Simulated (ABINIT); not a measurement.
# WO3 (Pm-3m): G0W0 with ABINIT, start to end, part 3 of 3

Wanted: ground state, empty states, screening and self-energy for WO3 (Pm-3m).

ABINIT 10.8.3; PBEsol and many-body steps on it, plane waves. Known limits of the many-body steps: not at the basis limit; no spin-orbit coupling; coarse k mesh.

So far. Step 4 (Empty states on the mesh, 4×4×4 mesh, 1025 bands): On this mesh the gap is 0.585 eV. Step 5 (Screening, 4×4×4 mesh, 706 bands, screening to 390.5 eV): Local fields lower ε∞ by 4 %. On a Γ-centred mesh this coarse the value itself is usually too large, while a short band sum pulls it down.

## (6) Self-energy, 4×4×4 mesh, 706 bands, screening to 390.5 eV

The self-energy is evaluated for the states that the input lists, and the levels follow from it, in one-shot runs by the linearised quasiparticle equation.

This step: G0W0 on PBEsol, plane waves, norm-conserving pseudopotentials.

run.abi reads:

```
acell 3*1.0 Angstrom
rprim 
  3.806204750000 0.000000000000 0.000000000000
  0.000000000000 3.806204750000 0.000000000000
  0.000000000000 0.000000000000 3.806204750000
ntypat 2
znucl 74 8
natom 4
typat 1 2 2 2
xred 
  0.000000000000 0.000000000000 0.000000000000
  0.000000000000 0.000000000000 0.500000000000
  0.000000000000 0.500000000000 0.000000000000
  0.500000000000 0.000000000000 0.000000000000
pp_dirpath "pseudos"
pseudos "W.upf, O.upf"
ecut 36
ngkpt 4 4 4
nshiftk 1
shiftk 0 0 0
kptopt 1
chksymbreak 0
istwfk *1
occopt 1
irdwfk 1
optdriver 4
nband 706
gwcalctyp 0
ecutsigx 36
symsigma 1
nkptgw 4
kptgw 
  0.5000000000 0.5000000000 0.5000000000
  0.0000000000 0.0000000000 0.0000000000
  0.5000000000 0.0000000000 0.0000000000
  0.5000000000 0.5000000000 0.0000000000
bdgw 
  14 19
  14 19
  15 19
  14 18
ecuteps 14.35
irdscr 1
ppmodel 1
indata_prefix "in"
outdata_prefix "out"
tmpdata_prefix "tmp"
```

Launch:

```sh
$ OMP_NUM_THREADS=1 mpirun -n 4 abinit run.abi > log
```

Numbers of over 12 decimals in the logs are rounded to 6 here.

Output:

```text
.Version 10.8.3 of ABINIT. v10.8.2 released Aug 2026.

 Symmetries : space group Pm -3 m (#221); Bravais cP (primitive cubic)
[... echo of the input left out ...]
== DATASET  1 ==================================================================
-   mpi_nproc: 4, omp_nthreads: 1 (-1 if OMP is not activated)

--- !DatasetInfo
iteration_state: {dtset: 1, }
dimensions: {natom: 4, nkpt: 10, mband: 706, nsppol: 1, nspinor: 1, nspden: 1, mpw: 3887, }
cutoff_energies: {ecut:  36.0, pawecutdg:  -1.0, }
electrons: {nelect:   3.20000000E+01, charge:   0.00000000E+00, occopt:   1.00000000E+00, tsmear:   1.00000000E-02, }

 SIGMA: Calculation of the GW corrections

 Based on a program developped by R.W. Godby, V. Olevano, G. Onida, and L. Reining.
 Incorporated in ABINIT by V. Olevano, G.-M. Rignanese, and M. Torrent.
.Using double precision arithmetic ; gwpc =  8

[... cell and pseudopotentials left out ...]
--------------------------------------------------------------------------------

 ==== K-mesh for the wavefunctions ====
 Number of points in the irreducible wedge :    10
[... list of points left out ...]
 Together with 48 symmetry operations and time-reversal symmetry
 yields    64 points in the full Brillouin Zone.

 ==== Q-mesh for screening function ====
 Number of points in the irreducible wedge :    10
[... list of points left out ...]
 Together with 48 symmetry operations and time-reversal symmetry
 yields    64 points in the full Brillouin Zone.

 vcoul_init : cutoff-mode = AUXILIARY_FUNCTION
 q-points for optical limit:   1
     1)      0.000010    0.000020    0.000030
 setmesh: FFT mesh size selected  =    40x   40x   40
          total number of points  =        64000

 Number of electrons calculated from density =   32.0000; Expected =   32.0000
 average of density, n =  0.085996
 r_s =    1.4054
 omega_plasma =   28.2875 [eV]

 === KS Band Gaps ===
  >>>> For spin  1
   Minimum direct gap =   1.6371 [eV], located at k-point      :   0.0000  0.0000  0.0000
   Fundamental gap    =   0.5854 [eV], Top of valence bands at :   0.5000  0.5000  0.5000
                                       Bottom of conduction at :   0.0000  0.0000  0.0000
 SIGMA fundamental parameters:
 PLASMON POLE MODEL  1
 number of plane-waves for SigmaX                 3887
 number of plane-waves for SigmaC and W            949
 number of plane-waves for wavefunctions          3887
 number of bands                                   706
 number of independent spin polarizations            1
 number of spinorial components                      1
 number of k-points in IBZ                          10
 number of q-points in IBZ                          10
 number of symmetry operations                      48
 number of k-points in BZ                           64
 number of q-points in BZ                           64
 number of frequencies for dSigma/dE                 9
 frequency step for dSigma/dE [eV]                0.25
 number of omega for Sigma on real axis              0
 max omega for Sigma on real axis  [eV]           0.00
 zcut for avoiding poles [eV]                     0.10

 EPSILON^-1 parameters (SCR file):
 dimension of the eps^-1 matrix on file            949
 dimension of the eps^-1 matrix used               949
 number of plane-waves for wavefunctions          3887
 number of bands                                   706
 number of q-points in IBZ                          10
 number of frequencies                               2
 number of real frequencies                          1
 number of imag frequencies                          1

 matrix elements of self-energy operator (all in [eV])

 Perturbative Calculation

--- !SelfEnergy_ee
iteration_state: {dtset: 1, }
kpoint     : [   0.500,    0.500,    0.500, ]
spin       : 1
KS_gap     :    5.511
QP_gap     :    6.487
Delta_QP_KS:    0.976
data: !SigmaeeData |
     Band     E0 <VxcDFT>   SigX SigC(E0)      Z dSigC/dE  Sig(E)    E-E0       E
       14   3.722 -20.343 -25.363   4.527   0.738  -0.356 -20.707  -0.364   3.358
       15   3.722 -20.343 -25.363   4.527   0.738  -0.356 -20.707  -0.364   3.358
       16   3.722 -20.343 -25.363   4.527   0.738  -0.356 -20.707  -0.364   3.358
       17   9.233 -19.301 -12.428  -6.046   0.739  -0.352 -18.690   0.612   9.845
       18   9.233 -19.301 -12.428  -6.046   0.739  -0.352 -18.690   0.612   9.845
       19   9.233 -19.301 -12.428  -6.046   0.739  -0.352 -18.690   0.612   9.845

--- !SelfEnergy_ee
iteration_state: {dtset: 1, }
kpoint     : [   0.000,    0.000,    0.000, ]
spin       : 1
KS_gap     :    1.637
QP_gap     :    2.515
Delta_QP_KS:    0.878
data: !SigmaeeData |
     Band     E0 <VxcDFT>   SigX SigC(E0)      Z dSigC/dE  Sig(E)    E-E0       E
       14   2.670 -20.316 -25.258   4.311   0.748  -0.336 -20.788  -0.472   2.198
       15   2.670 -20.316 -25.258   4.311   0.748  -0.336 -20.788  -0.472   2.198
       16   2.670 -20.316 -25.258   4.311   0.748  -0.336 -20.788  -0.472   2.198
       17   4.307 -16.432 -11.412  -4.513   0.800  -0.250 -16.026   0.406   4.713
[...]
--- !SelfEnergy_ee
iteration_state: {dtset: 1, }
kpoint     : [   0.500,    0.000,    0.000, ]
spin       : 1
KS_gap     :    1.716
QP_gap     :    2.582
Delta_QP_KS:    0.866
data: !SigmaeeData |
     Band     E0 <VxcDFT>   SigX SigC(E0)      Z dSigC/dE  Sig(E)    E-E0       E
[...]
--- !SelfEnergy_ee
iteration_state: {dtset: 1, }
kpoint     : [   0.500,    0.500,    0.000, ]
spin       : 1
KS_gap     :    4.131
QP_gap     :    5.082
Delta_QP_KS:    0.950
data: !SigmaeeData |
     Band     E0 <VxcDFT>   SigX SigC(E0)      Z dSigC/dE  Sig(E)    E-E0       E
       14   1.808 -18.124 -23.601   4.765   0.738  -0.356 -18.650  -0.526   1.282
       15   1.808 -18.124 -23.601   4.765   0.738  -0.356 -18.650  -0.526   1.282
       16   3.711 -20.319 -25.343   4.528   0.738  -0.356 -20.685  -0.366   3.345
       17   7.842 -19.361 -13.690  -4.907   0.765  -0.306 -18.777   0.585   8.427
       18   7.842 -19.361 -13.690  -4.907   0.765  -0.306 -18.777   0.585   8.427

== END DATASET(S) ==============================================================
================================================================================

 -outvars: echo values of variables after computation  --------
           etotal      0.0000000000E+00
            nband         706
             nkpt          10
          spgroup         221
 [... the other variables as echoed above ...]

 Calculation completed.
```

Run time: 36 min. Hardware: 4 MPI ranks of Arm Neoverse V1, shared host; peak memory 6.6 GiB.

Numbers from this step:

| Item | Value |
| --- | --- |
| G0W0 gap on the mesh | 1.355 eV |
| starting gap on the mesh | 0.5854 eV |
| k of the valence top | 0.5, 0.5, 0.5 |
| k of the conduction bottom | 0, 0, 0 |
| Z at the valence top | 0.738 |
| Z at the conduction bottom | 0.8 |
| least direct G0W0 gap on the computed points | 2.515 eV |

The gap on the mesh goes from 0.59 eV to 1.35 eV, a correction of +0.77 eV.

Limits: finite bands, cutoff and mesh; no spin-orbit coupling; coarse k mesh. v1 is the top filled band, c1 the lowest empty one. Levels before and after the correction, in eV, zero at the valence-band top of each column:

```
           conduction bottom  valence top
Kohn-Sham               0.59         0.00
     G0W0               1.35         0.00
```

```
                         level  energy (eV)
Kohn-Sham  (0.5 0.5 0.5) v3-v1        0.000
Kohn-Sham  (0.5 0.5 0.5) c1-c3        5.511
Kohn-Sham              Γ v3-v1       -1.052
Kohn-Sham              Γ c1-c3        0.585
     G0W0  (0.5 0.5 0.5) v3-v1        0.000
     G0W0  (0.5 0.5 0.5) c1-c3        6.487
     G0W0              Γ v3-v1       -1.160
     G0W0              Γ c1-c3        1.355
```

## (7) Where the time went

Times are wall times on 4 MPI ranks of Arm Neoverse V1, shared host, good to a factor of about two.

```
                          step     time  share  memory (GiB)
                  ground state     21 s    0 %           0.3
bands along the symmetry lines     25 s    1 %          0.32
      empty states on the mesh  2.4 min    3 %           3.6
                     screening   35 min   47 %           5.1
                   self-energy   36 min   49 %           6.6
```

## (8) What came out

- PBEsol gap: 0.59 eV, indirect
- G0W0 gap on the mesh: 1.35 eV
- GW settings: 4×4×4 mesh, 706 bands, screening to 390.5 eV, Godby-Needs plasmon pole
- known limits: not at the basis limit; no spin-orbit coupling; coarse k mesh

G0W0 moves the gap on the mesh from 0.59 eV to 1.35 eV (+0.77 eV), with Z of 0.74 and 0.80 at the edges. Local fields lower the RPA ε∞ on this mesh from 16.43 to 15.70; a Γ-centred mesh this coarse tends to raise both, most where the direct gap is narrow, while a short band sum lowers them. Bands and cutoff are finite, so the gap is not at the basis limit. The miss can reach some tenths of an eV and take either sign; the mesh is an error of its own. The 4×4×4 mesh is coarse for this cell, which bears on the long-range parts of exchange and screening. The many-body steps are scalar-relativistic: spin-orbit coupling is not in them.

[Paths, hosts, dates, memory and timing lines, banners, echoed tables and standing remarks are left out of the program output.]

[Logs are printed without paths, hosts, clocks, repeated set-up lines and the standing remarks that a program may print on its own settings, such as how far it seeks lower states.]

[Runs of the session that timed out or met a known fault of the program may be left out.]

[Hosts, paths, dates, database ids (printed as entryN), source tags and the programs' standing remarks are cut or masked in the printed files.]

[G0W0 gaps are taken among the corrected bands and points alone; a level outside them can change the order at an edge.]

[Where the unnamed code stands beside ABINIT at settings called matched, ABINIT's density can come from a denser mesh and the files from another edition; pairs whose starting gaps differed by over 0.03 eV were left out, so agreement reads better than it is.]
